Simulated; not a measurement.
# The substitutional impurity Ru_Al in AlN (P6_3mc) at charge 0, part 2 of 2

One charge state (0) of a substitutional impurity in AlN (P6_3mc), run in a cell of 72 host atoms with 1 Al taken out and 1 Ru put in.

Plane-wave PAW DFT, r2SCAN; relaxation and single points of a defect supercell.

So far: The structure; Relaxing the atoms, r2SCAN.

## 2. Relaxing the atoms, r2SCAN (continued)

Level of this step: plane-wave PAW DFT, r2SCAN; relaxation of all atoms of a defect supercell; PAW set soft_1.

The steps of the relaxation:

```
step  energy less that of the first step (eV)  largest force component (eV/Å)
   1                                   0.0000                          5.5748
   2                                  -2.6909                          1.9411
   3                                  -3.3506                          1.3601
   4                                  -3.4576                          0.7096
   5                                  -3.5072                          0.1335
   6                                  -3.5099                          0.0890
   7                                  -3.5127                          0.0517
   8                                  -3.5134                          0.0478
   9                                  -3.5154                          0.0554
  10                                  -3.5160                          0.0907
  11                                  -3.5131                          0.1869
  12                                  -3.5176                          0.0568
  13                                  -3.5177                          0.0553
  14                                  -3.5180                          0.0075
  15                                  -3.5180                          0.0074
```

Relaxation step 11 was tried and not accepted.

The atoms that moved most (Å, from the sites as typed, ahead of the random displacement, the mean shift of all atoms taken out):

```
atom      dx      dy      dz  length
 N11  -0.203  -0.055  -0.038   0.214
 N35   0.202  -0.062  -0.030   0.213
Ru34   0.009  -0.143  -0.124   0.189
 N43  -0.008   0.162  -0.048   0.169
 N36   0.003  -0.013   0.078   0.079
Al58   0.053   0.035   0.027   0.069
Al10  -0.049   0.034   0.026   0.065
Al33   0.048  -0.017  -0.024   0.056
```

The largest force component ends at 0.0074 eV/Å, within the tolerance of 0.02 eV/Å. The energy fell by 3.52 eV, counted from the randomly displaced start.

Neighbours of Ru34 at the end:

```
atom  distance (Å)
 N35         1.990
 N11         2.006
 N40         2.059
 N43         2.160
 N36         2.880
Al33         2.973
 Al9         2.982
Al26         3.004
 Al2         3.008
```

## 3. Single point

The relaxed structure is kept and the sampling changed to a 2×2×2 shifted mesh. This run also reports how far each state near the gap is spread, and the spin density at the nuclei.

The sampling is now a 2×2×2 shifted mesh.

q0_M3.point/input.yaml

```yaml
crystal:
  checkpoint: "../q0_M3.relax.run"
  host: checkpoint
basis:
  ecutwfc: 500
  xc_grid: 2
hamiltonian:
  xc: r2scan
  pseudopotentials: { kind: paw, paw: { folder: soft_1 } }
kpoints:
  mp_grid: { grid: [2, 2, 2], shift: [0.5, 0.5, 0.5] }
magnetization:
  spin_polarized: true
  initial_magnetization: 3
  spin_locking: { lock_magnetization: hard }
scf:
  occupations: { method: fermi_dirac, width: 0.01 }
  max_iter: 80
output:
  forces: true
  eigenvalues: true
  charged_corrections:
    epsilon: [4.49, 4.49, 4.72]
    static_epsilon: [8.15, 8.15, 9.65]
    defect_position: [0.444444, 0.555556, 0.499602]
  eigenstates: { localisation: true }
  populations: true
  efg: {}
checkpoint:
  read: "../q0_M3.relax.run"
  write: "../q0_M3.point.run"
  compress: false
  write_wavefunctions: false
  write_every: 100000
```

On the command line:

```
dft run input.yaml --threads 4 --pin off --max-ram 15073MiB --backend cpu --events-out ev --progress --plain --runs-dir out
```

Numbers of over 12 decimals in the logs are rounded to 6 here.

What it wrote:

```text
[...]
crystal.checkpoint: the structure is that of <dir>, a `relax` run, at its step 15: its result, under r2scan at a charge of 0 e; 72 atoms read, 1 with a starting moment; crystal.structure_sha256 for this input is
Ru: output.efg is read without spin–orbit coupling, which moves field gradients at and beside such atoms by some per cent and up to a factor of two; PAW files take it under magnetization.noncollinear and magnetization.spin_orbit
[...]
Crystal: 72 atoms, lattice volume = 748.907 Å³
Basis set: ecut = 500 eV, 18913 PW (Γ), exchange–correlation on 144×144×150 points (8 copies of the dense FFT grid, shifted against one another)
Bands: 224, of which v1, the nominal top of the filled ones, is band 151 counted from 1 (150 counted from 0)
Symmetry: 1 space group operations
[...]
k-points: 4 of 8 (time reversal used)
[...]
Stability of the state it starts from, as read at its close in the collinear treatment: not read, because the mixer in use, unlike msr1, does not test its closes by its own steps (another_mixer); its run was given moments
Starting moments: Σ|m| = 3 μB on 1 of 72 sites; this step starts from the density that it was given
[...]
SCF iter  11: F=-38768.517397 eV  HF=-38768.517397 eV  |F-HF|=2.71e-9  |Δ(HF+E_count)|=   2.78e-7  Δρ=2.43e-6 (↑2.40e-6 ↓2.43e-6)  dr2=6.84e-8  dr2_τ=1.05e-9  dr2_m=3.07e-9  M=3.000 μB ∫|m|=3.132 μB  ethr=3.32e-11  ⟨swp⟩=2.9  Hψ=6445  notcnv=0
SCF 1 converged in 11 iterations: F = -38768.517397 eV  dr2 = 6.84e-8
[...]
this state was not tested for a lower state beside it, because the mixer in use, unlike msr1, does not test its closes by its own steps (another_mixer; see scf.mixing.algorithm and scf.lower_state_search)
SCF converged after 11 iterations
Magnetization: 3.0000 μB (152.0000 up, 149.0000 down)
Absolute magnetization: 3.1337 μB (∫|ρ↑−ρ↓|, with the PAW one-centre terms)
[...]
Per-site moments (μB) at R_I (Å): [(5.8071242530843783e-5, 0.777506), (0.00478589, 0.771732), (0.010112, 0.778495), [... 69 left out ...]
Free energy (F): -38768.517397 eV
[...]
Internal energy: -38768.517397 eV  (E = F + TS)
E sigma→0 (E₀):  -38768.517397 eV
Fermi energy:    9.488688 (↑ 9.674909, ↓ 9.340101) eV
[...]
--- Forces (eV/Å), atoms counted from 1 ---
  atom   1  Al     0.02808734    -0.01711853    -0.02245008
  atom   2  Al     0.02530277    -0.00206636     0.00939153
  [... 8 atoms left out ...]
  atom  11  N      0.02570014     0.02217089     0.06023683
  [... 1 atom left out ...]
  atom  13  Al     0.03952604    -0.01206005    -0.01144848
  [... 20 atoms left out ...]
  atom  34  Ru    -0.08020841    -0.08019344    -0.02573796
  atom  35  N      0.06920240     0.02170462     0.02423183
  atom  36  N     -0.04285175     0.02349858     0.01850543
  atom  37  Al     0.01625337    -0.01738333    -0.03201481
  [... 2 atoms left out ...]
  atom  40  N     -0.04383050    -0.00682214     0.04246727
  atom  41  Al     0.02820208    -0.02046465    -0.02357719
  [... 1 atom left out ...]
  atom  43  N      0.06989895     0.01589708    -0.05180843
  [... 1 atom left out ...]
  atom  45  Al     0.02353376    -0.02136381    -0.01542003
  [... 27 atoms left out ...]
  max |Σ_I F_I| component: 2.83e-2 eV/Å
--- PAW observables at the nuclei: V_zz in 10²¹ V/m², potentials from the cell's mean, atoms counted from 1 ---
  [... 20 lines on atoms farther from the defect left out ...]
  atom  11  N  V_zz =    +1.971930   η = 0.6813   by run symmetry: allowed
            electrostatic potential = -516.710221 V   contact ρ = 1411.782211 e/Å³   contact ρ_s (e/Å³): all electrons +0.306696, valence +0.499220
  [... 2 lines on atoms farther from the defect left out ...]
  atom  13  Al V_zz =    +0.747319   η = 0.4043   by run symmetry: allowed
[...]
atom  34  Ru V_zz =   -24.604571   η = 0.7114   by run symmetry: allowed
[...]
atom  35  N  V_zz =    +2.090131   η = 0.7192   by run symmetry: allowed
[...]
atom  36  N  V_zz =    +1.559849   η = 0.1648   by run symmetry: allowed
[...]
atom  37  Al V_zz =    +0.681649   η = 0.3312   by run symmetry: allowed
[...]
atom  40  N  V_zz =    +4.529016   η = 0.3669   by run symmetry: allowed
[...]
atom  41  Al V_zz =    +0.561847   η = 0.2710   by run symmetry: allowed
[...]
atom  43  N  V_zz =    +1.522503   η = 0.4851   by run symmetry: allowed
[...]
atom  45  Al V_zz =    +1.033822   η = 0.1648   by run symmetry: allowed
[...]
--- Band table (eV; the first three rows and the last of 8) ---
[...]
[... further k-points left out ...]
--- Löwdin populations: 72 sites ---
  site symbol       q [e]    m [muB]
     0     Al      1.8620     0.0001
     1     Al      1.8874     0.0243
  [... 8 atoms left out ...]
    10      N      5.9825     0.1975
  [... 1 atom left out ...]
    12     Al      1.8767     0.0058
  [... 20 atoms left out ...]
    33     Ru     14.9576     2.0841
    34      N      5.9715     0.1995
    35      N      6.0459    -0.0034
    36     Al      1.8765     0.0062
  [... 2 atoms left out ...]
    39      N      5.9217     0.0149
    40     Al      1.8853     0.0022
  [... 1 atom left out ...]
    42      N      6.0434     0.2171
  [... 1 atom left out ...]
    44     Al      1.8724     0.0016
  [... 27 atoms left out ...]
  spilling = 0.008265 (of n_electrons = 301.000000)
```

Run time: 4.1 min. Hardware: 4 threads of Arm Neoverse V1, shared host; peak memory 4.7 GiB; 16 min of CPU time.

The column dr2 measures how far the density is from self-consistency, as an energy; F and HF (Harris–Foulkes) agree once it is small.

Under r2SCAN at a 2×2×2 shifted mesh the largest force component on this structure is 0.08 eV/Å.

States next to the filling edge at the first k-point, on the run's own zero (eigenstates.tsv). The participation number counts the atoms that a state is spread over, of 72; bands count from 0.

```
spin  band  energy (eV)  occupation  participation  largest share on  share
down   143        6.647        1.00           27.3               N51   0.10
down   144        6.730        1.00           44.5               N52   0.03
down   145        6.762        1.00           36.4               N43   0.07
down   146        6.811        1.00           38.7               N19   0.05
down   147        6.915        1.00           42.2               N51   0.04
down   148        8.974        1.00            2.1              Ru34   0.68
down   149        9.740        0.00            2.1              Ru34   0.68
down   150       10.621        0.00            3.6              Ru34   0.50
down   151       10.840        0.00            3.1              Ru34   0.55
down   152       11.012        0.00            3.1              Ru34   0.55
down   153       13.144        0.00           65.3               Al1   0.02
  up   146        6.787        1.00           38.1               N56   0.04
  up   147        6.880        1.00           41.2               N51   0.04
  up   148        7.618        1.00            4.1              Ru34   0.46
  up   149        8.191        1.00            2.5              Ru34   0.62
  up   150        9.063        1.00            3.9              Ru34   0.46
  up   151        9.150        1.00            4.1              Ru34   0.45
  up   152       10.082        0.00            3.8              Ru34   0.47
  up   153       13.126        0.00           65.4               Al1   0.03
  up   154       13.191        0.00           62.1              Al38   0.03
  up   155       13.227        0.00           64.3               N40   0.03
  up   156       13.410        0.00           62.5              Al18   0.03
```

Under r2SCAN at the first k-point of a 2×2×2 shifted mesh, the highest filled state is spin up, spread over 4 of 72 atoms, and the lowest empty one, 0.59 eV above it, is spin down, spread over 2 of 72 atoms.

Löwdin populations of the atoms near the centre, and their excess over far atoms of the same element, which can also hold differences between inequivalent host sites (the log counts sites from 0):

```
atom  distance from the centre (Å)  electrons  excess
Ru34                          0.19     14.958       -
 N40                          1.93      5.922  -0.148
 N43                          2.06      6.043  -0.026
 N35                          2.09      5.971  -0.098
 N11                          2.10      5.982  -0.087
 N36                          3.00      6.046  -0.024
Al45                          3.05      1.872   0.009
Al13                          3.09      1.877   0.013
```

The largest moments in the atoms' spheres: Ru34 1.48, N43 0.14, N35 0.13, N11 0.13, N40 0.02, N59 0.02 μB.

Isotropic hyperfine couplings from the contact spin densities (Fermi contact term with core polarisation, no dipolar part), the largest:

```
atom  isotope  distance from the centre (Å)  contact spin density (e/Å³)  A (MHz)
Ru34    101Ru                          0.19                        -5.05     57.5
 N43      14N                          2.06                        0.644     10.3
 Al2     27Al                          3.12                        0.137      7.9
Al26     27Al                          3.12                        0.134      7.7
Al37     27Al                          3.09                        0.129      7.4
Al13     27Al                          3.09                        0.117      6.8
Al66     27Al                          3.11                        0.105      6.0
Al58     27Al                          3.16                       0.0979      5.6
Al33     27Al                          3.11                       0.0975      5.6
Al42     27Al                          3.12                       0.0959      5.5
```

From the caveats of place-levels on the r2SCAN run of this state at a 2×2×2 shifted mesh, each cut to its opening words:

- charge 0 (3 μB): flagged: stability check not made

## 4. Results

| Property | Result |
| --- | --- |
| charge | 0 |
| total moment | 3.00 μB, locked in the input |
| energy over the lowest state of this charge, uncorrected | 0.40 eV |
| energy gained in the first finished relaxation of this state as set up | 3.52 eV, from the randomly displaced start |
| largest displacement from the ideal sites | 0.21 Å |
| neighbours of Ru34 | N 1.99, N 2.01, N 2.06, N 2.16, N 2.88, Al 2.97, Al 2.98, Al 3.00, Al 3.01 Å |
| move of Ru34 off its site | 0.19 Å |
| highest filled state at the first k-point | spin up, spread over 4 of 72 atoms |
| lowest empty state at the first k-point | 0.59 eV above it, spin down, spread over 2 of 72 atoms |
| largest moment in an atom's sphere | 1.48 μB on Ru34 |
| largest contact hyperfine coupling | 58 MHz (101Ru, Ru34) |

In words: At charge 0 the cell relaxes by 3.52 eV from its start (a figure that depends in part on that start) in its first finished relaxation; after the last one (r2SCAN) atoms stand up to 0.21 Å from the ideal sites; at the first k-point the highest filled state is spread over 4 of 72 atoms and the lowest empty one lies 0.59 eV above it. place-levels (r2SCAN) holds charge 0 at 1 μB (lowest), 3 μB (0.40 eV over the lowest) and 5 μB (0.42 eV over the lowest), and puts (+1/0) at 2.35 eV and (0/−1) at 3.13 eV above the valence top, with a gap of 4.88 eV. Another run of this charge, with another spin or start, lies 0.40 eV lower under r2SCAN at a 2×2×2 shifted mesh, so this is not the ground state. The energy fell by 3.518 eV from the randomly displaced start; against the sites as typed, N11 ends farthest off, by 0.21 Å, once the mean shift is taken out. Keep in mind: r2SCAN makes the gap too small and tends to spread out bound carriers; spin–orbit coupling, which can matter with heavy atoms, is left out.

[Logs are printed without paths, hosts, clocks, repeated set-up lines and the standing remarks that a program may print on its own settings, such as how far it seeks lower states.]

[Hosts, paths, dates, database ids (printed as entryN), source tags and the programs' standing remarks are cut or masked in the printed files.]

[A defect's name tells the site on which it was built; relaxed atoms can leave that site.]

[For some hosts the program warned that the k-mesh of the response run may be too coarse for force constants and the static dielectric constant; such warnings are not shown here.]
